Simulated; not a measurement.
# Preparing Th3N4 (R-3m) as a host crystal, part 2 of 3

Aim: the runs on the perfect crystal Th3N4 (R-3m) that a defect calculation needs first.

Plane-wave PAW DFT, r2SCAN; relaxation of the host's cell and atoms (the session's first sound run).

So far. Step 2 (Host cell relaxation): Little changed from the start: no atom moved by 0.005 Å and no cell edge by 0.1 %.

### 5. Defect free supercell relaxed from its symmetric sites

This cell, the one that will hold the defects, is built from the relaxed host. Its coarser k-points can move the atoms a little, so it is relaxed from the symmetric sites, as the reference for the test of stability.

This step: plane-wave PAW DFT, r2SCAN; relaxation of the defect-free supercell from its symmetric sites.

pristine.symmetric/input.yaml

```yaml
crystal:
  lattice:
    - [-3.8734749844, 6.7090554749, -1.22e-08]
    - [-11.6204249533, 0.0, 0.0]
    - [-1.9367374922, 1.1181759291, 9.1548027454]
  atoms:
    - { symbol: Th, position: [0.0, 0.0, 0.0] }
    - { symbol: Th, position: [0.3890689738, 0.2593793159, 0.6655861573] }
    - { symbol: Th, position: [0.1109310262, 0.0739540175, 0.3344138427] }
    - { symbol: "N", position: [0.4337561936, 0.2891707958, 0.397462838] }
    - { symbol: "N", position: [0.0662438064, 0.0441625376, 0.602537162] }
    - { symbol: "N", position: [0.3115080872, 0.2076720581, 0.1309514772] }
    - { symbol: "N", position: [0.1884919128, 0.1256612752, 0.8690485228] }
    - { symbol: Th, position: [0.0, 0.3333333333, 0.0] }
    - { symbol: Th, position: [0.3890689738, 0.5927126492, 0.6655861573] }
    - { symbol: Th, position: [0.1109310262, 0.4072873508, 0.3344138427] }
    - { symbol: "N", position: [0.4337561936, 0.6225041291, 0.397462838] }
    - { symbol: "N", position: [0.0662438064, 0.3774958709, 0.602537162] }
    - { symbol: "N", position: [0.3115080872, 0.5410053914, 0.1309514772] }
    - { symbol: "N", position: [0.1884919128, 0.4589946086, 0.8690485228] }
    - { symbol: Th, position: [0.0, 0.6666666667, 0.0] }
    - { symbol: Th, position: [0.3890689738, 0.9260459825, 0.6655861573] }
    - { symbol: Th, position: [0.1109310262, 0.7406206841, 0.3344138427] }
    - { symbol: "N", position: [0.4337561936, 0.9558374624, 0.397462838] }
    - { symbol: "N", position: [0.0662438064, 0.7108292042, 0.602537162] }
    - { symbol: "N", position: [0.3115080872, 0.8743387248, 0.1309514772] }
    - { symbol: "N", position: [0.1884919128, 0.7923279419, 0.8690485228] }
    - { symbol: Th, position: [0.5, 0.0, 0.0] }
    - { symbol: Th, position: [0.8890689738, 0.2593793159, 0.6655861573] }
    - { symbol: Th, position: [0.6109310262, 0.0739540175, 0.3344138427] }
    - { symbol: "N", position: [0.9337561936, 0.2891707958, 0.397462838] }
    - { symbol: "N", position: [0.5662438064, 0.0441625376, 0.602537162] }
    - { symbol: "N", position: [0.8115080872, 0.2076720581, 0.1309514772] }
    - { symbol: "N", position: [0.6884919128, 0.1256612752, 0.8690485228] }
    - { symbol: Th, position: [0.5, 0.3333333333, 0.0] }
    - { symbol: Th, position: [0.8890689738, 0.5927126492, 0.6655861573] }
    - { symbol: Th, position: [0.6109310262, 0.4072873508, 0.3344138427] }
    - { symbol: "N", position: [0.9337561936, 0.6225041291, 0.397462838] }
    - { symbol: "N", position: [0.5662438064, 0.3774958709, 0.602537162] }
    - { symbol: "N", position: [0.8115080872, 0.5410053914, 0.1309514772] }
    - { symbol: "N", position: [0.6884919128, 0.4589946086, 0.8690485228] }
    - { symbol: Th, position: [0.5, 0.6666666667, 0.0] }
    - { symbol: Th, position: [0.8890689738, 0.9260459825, 0.6655861573] }
    - { symbol: Th, position: [0.6109310262, 0.7406206841, 0.3344138427] }
    - { symbol: "N", position: [0.9337561936, 0.9558374624, 0.397462838] }
    - { symbol: "N", position: [0.5662438064, 0.7108292042, 0.602537162] }
    - { symbol: "N", position: [0.8115080872, 0.8743387248, 0.1309514772] }
    - { symbol: "N", position: [0.6884919128, 0.7923279419, 0.8690485228] }
basis:
  ecutwfc: 500
  xc_grid: 2
hamiltonian:
  xc: r2scan
kpoints:
  mp_grid: { grid: [1, 1, 1], shift: [0.25, 0.25, 0.25] }
scf:
  occupations: { method: fermi_dirac, width: 0.01 }
  max_iter: 80
output:
  forces: true
relax:
  f_tol: 0.01
  max_steps: 60
  escape_saddle: false
checkpoint:
  write: "../pristine.symmetric.run"
  compress: false
  write_wavefunctions: false
  write_every: 100000
```

Command:

```
$ dft run input.yaml --threads 4 --pin off --max-ram 7536MiB --backend cpu --events-out ev --progress --plain --runs-dir out
```

Numbers of over 12 decimals in the logs are rounded to 6 here.

What it wrote:

```text
[...]
Crystal: 42 atoms, lattice volume = 713.727 Å³
Basis set: ecut = 500 eV, 18153 PW (Γ), exchange–correlation on 120×180×144 points (8 copies of the dense FFT grid, shifted against one another)
Bands: 210, of which v1, the nominal top of the filled ones, is band 168 counted from 1 (167 counted from 0)
Symmetry: 12 space group operations
[...]
k-points: 1
[...]
SCF iter   1: F=—  HF=-247713.811077 eV  |F-HF|=—  |Δ(HF+E_count)|=         —  Δρ=1.39e-2  dr2=2.24e0  dr2_τ=2.46e0  ethr=1.77e-3  ⟨swp⟩=5.0  Hψ=874  notcnv=0  defer=22
[...]
SCF iter   8: F=-247714.883749 eV  HF=-247714.883749 eV  |F-HF|=3.58e-9  |Δ(HF+E_count)|=   2.99e-7  Δρ=3.95e-6  dr2=1.08e-7  dr2_τ=3.38e-9  ethr=7.44e-10  ⟨swp⟩=4.0  Hψ=570  notcnv=0
SCF 1 converged in 8 iterations: F = -247714.883749 eV  dr2 = 1.08e-7
[...]
relax step   1: F+E_penalty+E_count = -247714.88374853 eV  Δ(F+E_penalty+E_count) = +0.000e0 eV  max|allowed force component| = 4.985e-2 eV/Å  Δτ_max = 0.0000 Å  (8 SCF iters, dr2 threshold 2.50e-6 eV, accepted)
[...]
relax step   2: F+E_penalty+E_count = -247714.86007263 eV  Δ(F+E_penalty+E_count) = +2.368e-2 eV  max|allowed force component| = 1.247e-1 eV/Å  Δτ_max = 0.0249 Å  (7 SCF iters, dr2 threshold 1.55e-7 eV, rejected (line search))
relax step   3: F+E_penalty+E_count = -247714.88551821 eV  Δ(F+E_penalty+E_count) = -1.770e-3 eV  max|allowed force component| = 1.419e-2 eV/Å  Δτ_max = 0.0047 Å  (8 SCF iters, accepted)
SCF iter   1: F=—  HF=-247714.886016 eV  |F-HF|=—  |Δ(HF+E_count)|=         —  Δρ=1.06e-4  dr2=8.21e-5  dr2_τ=3.81e-4  ethr=7.87e-8  ⟨swp⟩=3.0  Hψ=402  notcnv=0  defer=19
[...]
SCF iter   5: F=-247714.885665 eV  HF=-247714.885665 eV  |F-HF|=6.09e-8  |Δ(HF+E_count)|=   1.06e-7  Δρ=3.38e-6  dr2=8.95e-8  dr2_τ=1.29e-8  ethr=2.98e-11  ⟨swp⟩=4.0  Hψ=618  notcnv=0
SCF 4 converged in 5 iterations: F = -247714.885665 eV  dr2 = 8.95e-8
relax step   4: F+E_penalty+E_count = -247714.88566463 eV  Δ(F+E_penalty+E_count) = -1.464e-4 eV  max|allowed force component| = 3.709e-3 eV/Å  Δτ_max = 0.0011 Å  (5 SCF iters, accepted)
[...]
SCF iter   2: F=-247714.885665 eV  HF=-247714.885665 eV  |F-HF|=1.43e-9  |Δ(HF+E_count)|=   1.24e-8  Δρ=1.01e-6  dr2=7.04e-9  dr2_τ=4.09e-9  ethr=2.66e-11  ⟨swp⟩=4.0  Hψ=604  notcnv=0
SCF 5 converged in 2 iterations: F = -247714.885665 eV  dr2 = 7.04e-9
SCF converged after 2 iterations
Free energy (F): -247714.885665 eV
[...]
Internal energy: -247714.885665 eV  (E = F + TS)
E sigma→0 (E₀):  -247714.885665 eV
Fermi energy:    14.654631 eV
[...]
--- Forces (eV/Å), atoms counted from 1 ---
  atom   1  Th     0.00000000     0.00000000     0.00000000
  atom   2  Th    -0.00033864    -0.00370608     0.00167883
  atom   3  Th     0.00033864     0.00370608    -0.00167883
  atom   4  N     -0.00025704    -0.00160936    -0.00019964
  atom   5  N      0.00025704     0.00160936     0.00019964
  atom   6  N      0.00012379    -0.00071590    -0.00021324
  atom   7  N     -0.00012379     0.00071590     0.00021324
  atom   8  Th     0.00000000     0.00000000     0.00000000
  atom   9  Th    -0.00033864    -0.00370608     0.00167883
  atom  10  Th     0.00033864     0.00370608    -0.00167883
  atom  11  N     -0.00025704    -0.00160936    -0.00019964
  atom  12  N      0.00025704     0.00160936     0.00019964
  atom  13  N      0.00012379    -0.00071590    -0.00021324
  atom  14  N     -0.00012379     0.00071590     0.00021324
  atom  15  Th     0.00000000    -0.00000000     0.00000000
  atom  16  Th    -0.00033864    -0.00370608     0.00167883
  atom  17  Th     0.00033864     0.00370608    -0.00167883
  atom  18  N     -0.00025704    -0.00160936    -0.00019964
  atom  19  N      0.00025704     0.00160936     0.00019964
  atom  20  N      0.00012379    -0.00071590    -0.00021324
  atom  21  N     -0.00012379     0.00071590     0.00021324
  atom  22  Th     0.00000000     0.00000000    -0.00000000
  atom  23  Th    -0.00033864    -0.00370608     0.00167883
  atom  24  Th     0.00033864     0.00370608    -0.00167883
  atom  25  N     -0.00025704    -0.00160936    -0.00019964
  atom  26  N      0.00025704     0.00160936     0.00019964
  atom  27  N      0.00012379    -0.00071590    -0.00021324
  atom  28  N     -0.00012379     0.00071590     0.00021324
  atom  29  Th     0.00000000     0.00000000    -0.00000000
  atom  30  Th    -0.00033864    -0.00370608     0.00167883
  atom  31  Th     0.00033864     0.00370608    -0.00167883
  atom  32  N     -0.00025704    -0.00160936    -0.00019964
  atom  33  N      0.00025704     0.00160936     0.00019964
  atom  34  N      0.00012379    -0.00071590    -0.00021324
  atom  35  N     -0.00012379     0.00071590     0.00021324
  atom  36  Th    -0.00000000     0.00000000    -0.00000000
  atom  37  Th    -0.00033864    -0.00370608     0.00167883
  atom  38  Th     0.00033864     0.00370608    -0.00167883
  atom  39  N     -0.00025704    -0.00160936    -0.00019964
  atom  40  N      0.00025704     0.00160936     0.00019964
  atom  41  N      0.00012379    -0.00071590    -0.00021324
  atom  42  N     -0.00012379     0.00071590     0.00021324
  max |Σ_I F_I| component: 1.84e-18 eV/Å
--- Relaxed structure (4 steps of the walk, 3 accepted, 0 SCFs on fresh bases) ---
  F+E_penalty+E_count = -247714.88566463 eV   max|allowed force component| = 3.709e-3 eV/Å
  atoms:
    - { symbol: Th, position: [0, 0, 0] }
    - { symbol: Th, position: [0.389354, 0.259187, 0.665589] }
    - { symbol: Th, position: [0.110646, 0.074146, 0.334411] }
    - { symbol: N, position: [0.432990, 0.289472, 0.397514] }
    - { symbol: N, position: [0.067010, 0.043861, 0.602486] }
    - { symbol: N, position: [0.310882, 0.208024, 0.130907] }
    - { symbol: N, position: [0.189118, 0.125309, 0.869093] }
    - { symbol: Th, position: [0, 0.333333, 0] }
    - { symbol: Th, position: [0.389354, 0.592520, 0.665589] }
    - { symbol: Th, position: [0.110646, 0.407480, 0.334411] }
    - { symbol: N, position: [0.432990, 0.622806, 0.397514] }
    - { symbol: N, position: [0.067010, 0.377194, 0.602486] }
    - { symbol: N, position: [0.310882, 0.541357, 0.130907] }
    - { symbol: N, position: [0.189118, 0.458643, 0.869093] }
    - { symbol: Th, position: [0, 0.666667, 0] }
    - { symbol: Th, position: [0.389354, 0.925854, 0.665589] }
    - { symbol: Th, position: [0.110646, 0.740813, 0.334411] }
    - { symbol: N, position: [0.432990, 0.956139, 0.397514] }
    - { symbol: N, position: [0.067010, 0.710528, 0.602486] }
    - { symbol: N, position: [0.310882, 0.874691, 0.130907] }
    - { symbol: N, position: [0.189118, 0.791976, 0.869093] }
    - { symbol: Th, position: [0.500000, -9.248901087817991e-18, 0] }
    - { symbol: Th, position: [0.889354, 0.259187, 0.665589] }
    - { symbol: Th, position: [0.610646, 0.074146, 0.334411] }
    - { symbol: N, position: [0.932990, 0.289472, 0.397514] }
    - { symbol: N, position: [0.567010, 0.043861, 0.602486] }
    - { symbol: N, position: [0.810882, 0.208024, 0.130907] }
    - { symbol: N, position: [0.689118, 0.125309, 0.869093] }
    - { symbol: Th, position: [0.500000, 0.333333, 0] }
    - { symbol: Th, position: [0.889354, 0.592520, 0.665589] }
    - { symbol: Th, position: [0.610646, 0.407480, 0.334411] }
    - { symbol: N, position: [0.932990, 0.622806, 0.397514] }
    - { symbol: N, position: [0.567010, 0.377194, 0.602486] }
    - { symbol: N, position: [0.810882, 0.541357, 0.130907] }
    - { symbol: N, position: [0.689118, 0.458643, 0.869093] }
    - { symbol: Th, position: [0.500000, 0.666667, 0] }
    - { symbol: Th, position: [0.889354, 0.925854, 0.665589] }
    - { symbol: Th, position: [0.610646, 0.740813, 0.334411] }
    - { symbol: N, position: [0.932990, 0.956139, 0.397514] }
    - { symbol: N, position: [0.567010, 0.710528, 0.602486] }
    - { symbol: N, position: [0.810882, 0.874691, 0.130907] }
    - { symbol: N, position: [0.689118, 0.791976, 0.869093] }
```

Elapsed: 22 s, on 4 threads of Arm Neoverse V2, shared host; peak memory 1.7 GiB; 84 s of CPU time.

Step by step:

```csv
step,energy less that of the first step (eV),largest force component (eV/Å)
1,0.0000,0.0498
2,0.0237,0.1247
3,-0.0018,0.0142
4,-0.0019,0.0037
```

Relaxation step 2 was tried and not accepted.

Forces are held to the 12 operations that the run works with; a distortion that breaks them can't arise in this run.

[end of part 2 of 3]

[Logs are printed without paths, hosts, clocks, repeated set-up lines and the standing remarks that a program may print on its own settings, such as how far it seeks lower states.]

[Hosts, paths, dates, database ids (printed as entryN), source tags and the programs' standing remarks are cut or masked in the printed files.]

[Runs of the host that timed out are not shown.]

[For some hosts the program warned that the k-mesh of the response run may be too coarse for force constants and the static dielectric constant; such warnings are not always shown.]
